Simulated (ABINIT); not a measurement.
Planning a run of ABINIT 10.8.3 on Si3NiP4 (I-42m). The input:

```
acell 3*1.0 Angstrom
rprim 
  -2.579900000000 2.579900000000 5.175000000000
  2.579900000000 -2.579900000000 5.175000000000
  2.579900000000 2.579900000000 -5.175000000000
ntypat 3
znucl 14 28 15
natom 8
typat 1 1 1 2 3 3 3 3
xred 
  0.500000000000 0.500000000000 0.000000000000
  0.250000000000 0.750000000000 0.500000000000
  0.750000000000 0.250000000000 0.500000000000
  0.000000000000 0.000000000000 0.000000000000
  0.638600000000 0.124200000000 0.000000000000
  0.875800000000 0.875800000000 0.514400000000
  0.124200000000 0.638600000000 0.000000000000
  0.361400000000 0.361400000000 0.485600000000
pp_dirpath "pseudos"
pseudos "Si.upf, Ni.upf, P.upf"
ecut 45
ngkpt 4 4 4
nshiftk 1
shiftk 0 0 0
kptopt 1
chksymbreak 0
nband 33
occopt 1
tolvrs 1e-08
nstep 60
prtwf 0
optforces 0
optstress 0
indata_prefix "in"
outdata_prefix "out"
tmpdata_prefix "tmp"
```

```sh
OMP_NUM_THREADS=1 mpirun -n 4 abinit run.abi > log
```

**Question.** How long will it take on 4 MPI ranks of Arm Neoverse V1, shared host, and how much memory?

It took 4.2 min; on shared hardware allow 2.1 min to 8.4 min. Peak host memory was 0.74 GiB.

[Paths, hosts, dates, memory and timing lines, banners, echoed tables and standing remarks are left out of the program output.]

[Logs are printed without paths, hosts, clocks, repeated set-up lines and the standing remarks that a program may print on its own settings, such as how far it seeks lower states.]

[Runs of the session that timed out or met a known fault of the program may be left out.]

[Hosts, paths, dates, database ids (printed as entryN), source tags and the programs' standing remarks are cut or masked in the printed files.]

[G0W0 gaps are taken among the corrected bands and points alone; a level outside them can change the order at an edge.]

[Where the unnamed code stands beside ABINIT at settings called matched, ABINIT's density can come from a denser mesh and the files from another edition; pairs whose starting gaps differed by over 0.03 eV were left out, so agreement reads better than it is.]
